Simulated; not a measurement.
# The self-interstitial Cd_i (6-fold void) in CdSe (P6_3mc) at charge +2, part 2 of 2

One charge state (+2) of a self-interstitial in CdSe (P6_3mc), run in a cell of 72 host atoms with 1 Cd put in.

Plane-wave PAW DFT, r2SCAN; relaxation and single points of a defect supercell at fixed charge in a uniform background.

So far: Starting point; Relaxation, r2SCAN.

## Step 3: Levels and charges at this geometry

Level of this step: plane-wave PAW DFT, r2SCAN; single point of a charged defect supercell on the structure relaxed with r2SCAN; PAW set soft_1.

The relaxed structure is kept and the sampling changed to a 2×2×2 shifted mesh. This run also reports how far each state near the gap is spread.

The sampling is now a 2×2×2 shifted mesh.

qp2.point/input.yaml

```yaml
crystal:
  checkpoint: "../qp2.relax.run"
  host: checkpoint
total_charge: 2
basis:
  ecutwfc: 500
  xc_grid: 2
hamiltonian:
  xc: r2scan
  pseudopotentials: { kind: paw, paw: { folder: soft_1 } }
kpoints:
  mp_grid: { grid: [2, 2, 2], shift: [0.5, 0.5, 0.5] }
scf:
  occupations: { method: fermi_dirac, width: 0.01 }
  max_iter: 60
output:
  forces: true
  eigenvalues: true
  charged_corrections:
    epsilon: [8.02, 8.02, 8.09]
    static_epsilon: [11.43, 11.43, 12.09]
    defect_position: [0.278183, 0.721817, 0.094]
  eigenstates: { localisation: true }
  populations: true
  band_densities: [{ bands: [v1, v1] }, { bands: [c1, c1] }]
  write_density: true
  write_potential: true
  volumetric_format: npy
  elf: true
checkpoint:
  read: "../qp2.relax.run"
  write: "../qp2.point.run"
  compress: false
  write_wavefunctions: false
  write_every: 100000
```

Command:

```sh
$ dft run input.yaml --threads 6 --pin off --max-ram 37683MiB --backend cuda --events-out ev --progress --plain --runs-dir out
```

Numbers of over 12 decimals in the logs are rounded to 6 here.

Output:

```text
[...]
crystal.checkpoint: the structure is that of <dir>, a `relax` run, at its step 12: its result, under r2scan at a charge of 2 e; 73 atoms read, 0 with a starting moment; crystal.structure_sha256 for this input is
[...]
GPU FFT provider: cuFFT
GPU libraries: cuBLAS 13.8.2, cuFFT 12.4.0, cuSOLVER 12.3.4
Crystal: 73 atoms, lattice volume = 2079.577 Å³
Basis set: ecut = 500 eV, 52785 PW (Γ), exchange–correlation on 192×192×216 points (8 copies of the dense FFT grid, shifted against one another)
Bands: 789, of which v1, the nominal top of the filled ones, is band 657 counted from 1 (656 counted from 0)
Symmetry: 1 space group operations
[...]
k-points: 4 of 8 (time reversal used)
[...]
Stability of the state it starts from, as read at its close in the unpolarized treatment: not read negative (Ritz values of 1 − χ₀K, real part plus size of imaginary part, from 0.93 to 1.4, by its mixing steps under no symmetry)
[...]
GPU buffer pool allocated for 995328 grid points (all kernels)
[...]
SCF iter   7: F=-503207.815154 eV  HF=-503207.815154 eV  |F-HF|=1.78e-8  |Δ(HF+E_count)|=   1.51e-8  Δρ=9.87e-7  dr2=2.62e-8  dr2_τ=8.48e-10  ethr=7.61e-12  ⟨swp⟩=9.0  Hψ=26128  notcnv=0
SCF 1 converged in 7 iterations: F = -503207.815154 eV  dr2 = 2.62e-8
[...]
SCF converged after 7 iterations
Free energy (F): -503207.815154 eV
[...]
Internal energy: -503207.815154 eV  (E = F + TS)
E sigma→0 (E₀):  -503207.815154 eV
Fermi energy:    7.542583 eV
[...]
--- Forces (eV/Å), atoms counted from 1 ---
  atom   1  Cd     0.01599193    -0.01080574     0.01612414
  atom   2  Cd    -0.01981881     0.00785502     0.01219790
  [... 6 atoms left out ...]
  atom   9  Cd     0.01822586    -0.01680842     0.01643232
  [... 1 atom left out ...]
  atom  11  Se     0.01872914     0.00545814    -0.00602701
  [... 4 atoms left out ...]
  atom  16  Se    -0.00545562     0.00268433    -0.01943442
  [... 1 atom left out ...]
  atom  18  Cd    -0.00899605     0.00579281     0.00537535
  [... 5 atoms left out ...]
  atom  24  Se    -0.00598644     0.00399805     0.00002981
  [... 10 atoms left out ...]
  atom  35  Se    -0.00816699     0.00531719    -0.03723549
  [... 5 atoms left out ...]
  atom  41  Cd     0.02423951    -0.00868343     0.01532054
  [... 1 atom left out ...]
  atom  43  Se     0.00424124    -0.02212815    -0.00742234
  [... 4 atoms left out ...]
  atom  48  Se    -0.00594428     0.00676395    -0.02082873
  [... 24 atoms left out ...]
  atom  73  Cd     0.00148791    -0.00053805     0.00071884
  max |Σ_I F_I| component: 3.11e-3 eV/Å
[...]
F Makov-Payne    = n/a  (the rows are of the electrons' constant alone; dft place-levels tells what screens the charge)
[...]
--- Band table (eV) ---
[...]
[... further k-points left out ...]
--- Löwdin populations: 73 sites ---
  site symbol       q [e]
     0     Cd     18.7293
     1     Cd     18.7276
  [... 6 atoms left out ...]
     8     Cd     18.7509
  [... 1 atom left out ...]
    10     Se     17.0853
  [... 4 atoms left out ...]
    15     Se     17.0775
  [... 1 atom left out ...]
    17     Cd     18.7411
  [... 5 atoms left out ...]
    23     Se     17.0768
  [... 10 atoms left out ...]
    34     Se     17.0840
  [... 5 atoms left out ...]
    40     Cd     18.7510
  [... 1 atom left out ...]
    42     Se     17.0854
  [... 4 atoms left out ...]
    47     Se     17.0775
  [... 24 atoms left out ...]
    72     Cd     18.7783
  spilling = 0.004865 (of n_electrons = 1314.000000)
--- Band densities, each state counted as filled ---
  window                                       electrons  max residual (eV)  cut levels
  bands: [v1, v1]                               2.000000             2.0e-9           0
  bands: [c1, c1]                               2.000000             1.5e-4           0
```

Run time: 34 s. Hardware: 1 × NVIDIA H100 80GB HBM3 with 6 threads of AMD EPYC 7R13 (Zen 3), shared host; peak memory 6.3 GiB; 2.3 min of CPU time.

Under r2SCAN at a 2×2×2 shifted mesh the largest force component on this structure is 0.04 eV/Å.

From eigenstates.tsv, first k-point; energies on the run's zero. The participation number counts the atoms that a state is spread over, of 73; bands count from 0.

```
spin  band  energy (eV)  occupation  participation  largest share on  share
both   651        6.359        2.00           48.0              Se51   0.04
both   652        6.405        2.00           42.9              Se36   0.04
both   653        6.421        2.00           43.1              Se31   0.05
both   654        6.439        2.00           44.6              Se23   0.04
both   655        6.570        2.00           45.4              Se56   0.04
both   656        6.633        2.00           40.6              Se55   0.05
both   657        8.613        0.00            9.5              Cd73   0.29
both   658        9.203        0.00           62.8              Cd73   0.05
both   659        9.615        0.00           51.7              Cd58   0.05
both   660        9.693        0.00           59.3              Cd33   0.05
both   661        9.905        0.00           56.4               Cd9   0.04
```

Under r2SCAN at the first k-point of a 2×2×2 shifted mesh, the highest filled state is spread over 41 of 73 atoms, and the lowest empty one, 1.98 eV above it, is spread over 10 of 73 atoms.

Löwdin populations of the atoms near the centre, and their excess over far atoms of the same element, which can also hold differences between inequivalent host sites (the log counts sites from 0):

```
atom  distance from the centre (Å)  electrons  excess
Cd73                          1.25     18.778   0.051
Se11                          2.46     17.085   0.017
Se43                          2.46     17.085   0.017
Se24                          2.50     17.077   0.008
Cd18                          2.70     18.741   0.014
 Cd9                          2.78     18.751   0.024
Cd41                          2.78     18.751   0.024
Se48                          3.86     17.077   0.009
```

Smooth density of the highest filled band in the ab plane at fractional z = 0.094, through the centre, with atoms of Cd within 0.45 Å of it.

Values in units of 1e-4 Å⁻³, 13 rows by 16 columns, each cell a mean:
```
0.4 0.9 1.4 1.3 0.3 0.2 0.8 0.9 1.0 0.4 0.1 0.8 1.4 1.2 0.7 0.1
1.1 1.0 1.5 0.8 0.2 0.8 1.1 1.0 1.2 0.2 0.5 1.6 0.9 1.2 0.4 0.2
1.2 1.4 0.7 0.1 0.2 0.6 0.8 0.7 0.2 0.1 0.6 1.4 1.3 0.4 0.0 0.3
0.3 0.2 0.2 0.2 0.1 1.4 0.9 0.2 0.2 0.1 0.1 0.3 0.2 0.2 0.1 0.1
0.2 0.8 1.1 0.6 1.2 3.3 0.7 0.9 1.1 0.3 0.0 0.3 0.9 1.2 0.5 0.1
0.6 1.0 0.8 0.7 0.4 0.6 0.7 0.7 0.9 0.2 0.2 0.9 0.7 0.8 0.4 0.1
0.7 1.4 1.1 0.2 0.1 0.9 1.3 0.6 0.2 0.1 0.5 1.5 1.4 0.5 0.1 0.1
0.3 0.4 0.2 0.1 0.1 0.3 0.3 0.1 0.1 0.0 0.3 0.6 0.4 0.1 0.1 0.1
0.1 0.5 0.9 0.7 0.2 0.0 0.2 0.5 0.8 0.3 0.0 0.2 0.6 0.6 0.3 0.1
0.9 1.4 1.5 1.3 0.3 0.4 0.9 1.0 1.6 0.5 0.3 1.2 1.2 1.0 0.5 0.2
1.3 0.9 1.3 0.5 0.2 1.0 1.1 0.8 0.7 0.1 0.5 1.1 0.9 1.0 0.2 0.4
0.7 0.7 0.3 0.0 0.1 0.6 0.6 0.3 0.1 0.1 0.3 0.6 0.5 0.2 0.0 0.2
0.1 0.2 0.4 0.4 0.1 0.0 0.1 0.2 0.2 0.1 0.0 0.1 0.3 0.5 0.2 0.0
```
Columns run along a (13.0 Å), rows up along b (13.0 Å). Atoms in or near the plane, at fractional coordinates: Cd at (0.33, 0.67).

Smooth density of the lowest empty band in the ab plane at fractional z = 0.094, through the centre, with atoms of Cd within 0.45 Å of it.

Ten even steps from '0' (0.00 × 1e-2 Å⁻³) to '9' (9.75 × 1e-2 Å⁻³), each cell a mean:
```
0000000000000000000000000000000000000
0000000000000000000000000000000000000
0000000000000000000000000000000000000
0000000000000000000000000000000000000
0000000000000000000000000000000000000
0000000000012333210000000000000000000
0000000001333224310000000000000000000
0000000013329614200000000000000000000
0000000024235232000000000000000000000
0000000023333310000000000000000000000
0000000012321000000000000000000000000
0000000000000000000000000000000000000
0000000000000000000000000000000000000
0000000000000000000000000000000000000
0000000000000000000000000000000000000
0000000000000000000000000000000000000
0000000000000000000000000000000000000
0000000000000000000000000000000000000
0000000000000000000000000000000000000
0000000000000000000000000000000000000
0000000000000000000000000000000000000
0000000000000000000000000000000000000
0000000000000000000000000000000000000
0000000000000000000000000000000000000
```
Columns run along a (13.0 Å), rows up along b (13.0 Å). Atoms in or near the plane, at fractional coordinates: Cd at (0.33, 0.67).

ELF in the ab plane at fractional z = 0.094, through the centre, with atoms of Cd within 0.45 Å of it. It is the smooth field of the valence electrons, not physical close to the nuclei.

Ten even steps from '0' (0.01) to '9' (0.82), each cell a mean:
```
0012333320000001233321000001233321000
0134444320000124455421000023444431000
1344544210001245665310000234454320000
2344442100001356653100001244443200000
2333210000001333321000001233321000000
1111000000011221110000000111000000000
0000000000124543110000000000000000000
0000011111369953111100000000001110000
0012344312478532343321000001233321000
0134566412333224555421000123444431000
1345665311111256654310000234454420000
2345542100001355543100001244443200000
2333210000001233320000001233321000000
0111000000000111000000000111000000000
0000000000000000000000000000000000000
0000011100000000011100000000001110000
0012333220000011233321000001233321000
0134444320000123444321000023444431000
1344544210001244454310000234444320000
2344442100001344443100001244443200000
2333210000001233320000001233321000000
0111000000000111000000000111100000000
0000000000000000000000000000000000000
0000011100000000011100000000001110000
```
Columns run along a (13.0 Å), rows up along b (13.0 Å). Atoms in or near the plane, at fractional coordinates: Cd at (0.33, 0.67).

From the caveats of place-levels on the r2SCAN run of this state at a 2×2×2 shifted mesh, each cut to its opening words:

- charge +2: it parts from the run at its places by a charge that spreads by about 2.8 Å along one vector (2 Å or more is wide), by its potential at epsilon [8.02, 8.02, [...]
- charge +2: its displacements don't fall off away from the defect: farther atoms stand 0.049 Å off the host's places

## Step 4: What came out

* charge: +2
* total moment: none, the run has no spin polarisation
* energy gained in the first finished relaxation of this state as set up: 3.18 eV, from the start as set up
* largest displacement from the places given at the start: 1.26 Å
* neighbours of Cd73: Se 2.78, Se 2.78, Se 2.78, Cd 3.06, Cd 3.09, Cd 3.09 Å
* highest filled state at the first k-point: spread over 41 of 73 atoms
* lowest empty state at the first k-point: 1.98 eV above it, spread over 10 of 73 atoms

In words: At charge +2 the cell relaxes by 3.18 eV from its start (a figure that depends in part on that start) in its first finished relaxation; after the last one (r2SCAN) atoms stand up to 1.26 Å from the places given at the start; at the first k-point the highest filled state is spread over 41 of 73 atoms and the lowest empty one lies 1.98 eV above it. place-levels (r2SCAN) holds charge +2 at 0 μB, and puts (+2/+1) at 1.14 eV above the valence top, with a gap of 1.10 eV. The energy fell by 3.180 eV from the randomly displaced start; against the sites as typed, Cd73 ends farthest off, by 1.26 Å. Cd73 ends 1.25 Å from where it was put, so the defect's name tells the start alone. Against a neutral run at the same places, place-levels reads the difference in charge as wide (2.78 Å where it is widest against the cell, wide from 1.95 Å); the carrier so read can be that of either run. Limits: r2SCAN makes the gap too small and tends to spread out bound carriers; spin–orbit coupling, which can matter with heavy atoms, is left out.

[Logs are printed without paths, hosts, clocks, repeated set-up lines and the standing remarks that a program may print on its own settings, such as how far it seeks lower states.]

[Hosts, paths, dates, database ids (printed as entryN), source tags and the programs' standing remarks are cut or masked in the printed files.]

[A defect's name tells the site on which it was built; relaxed atoms can leave that site.]

[For some hosts the program warned that the k-mesh of the response run may be too coarse for force constants and the static dielectric constant; such warnings are not shown here.]
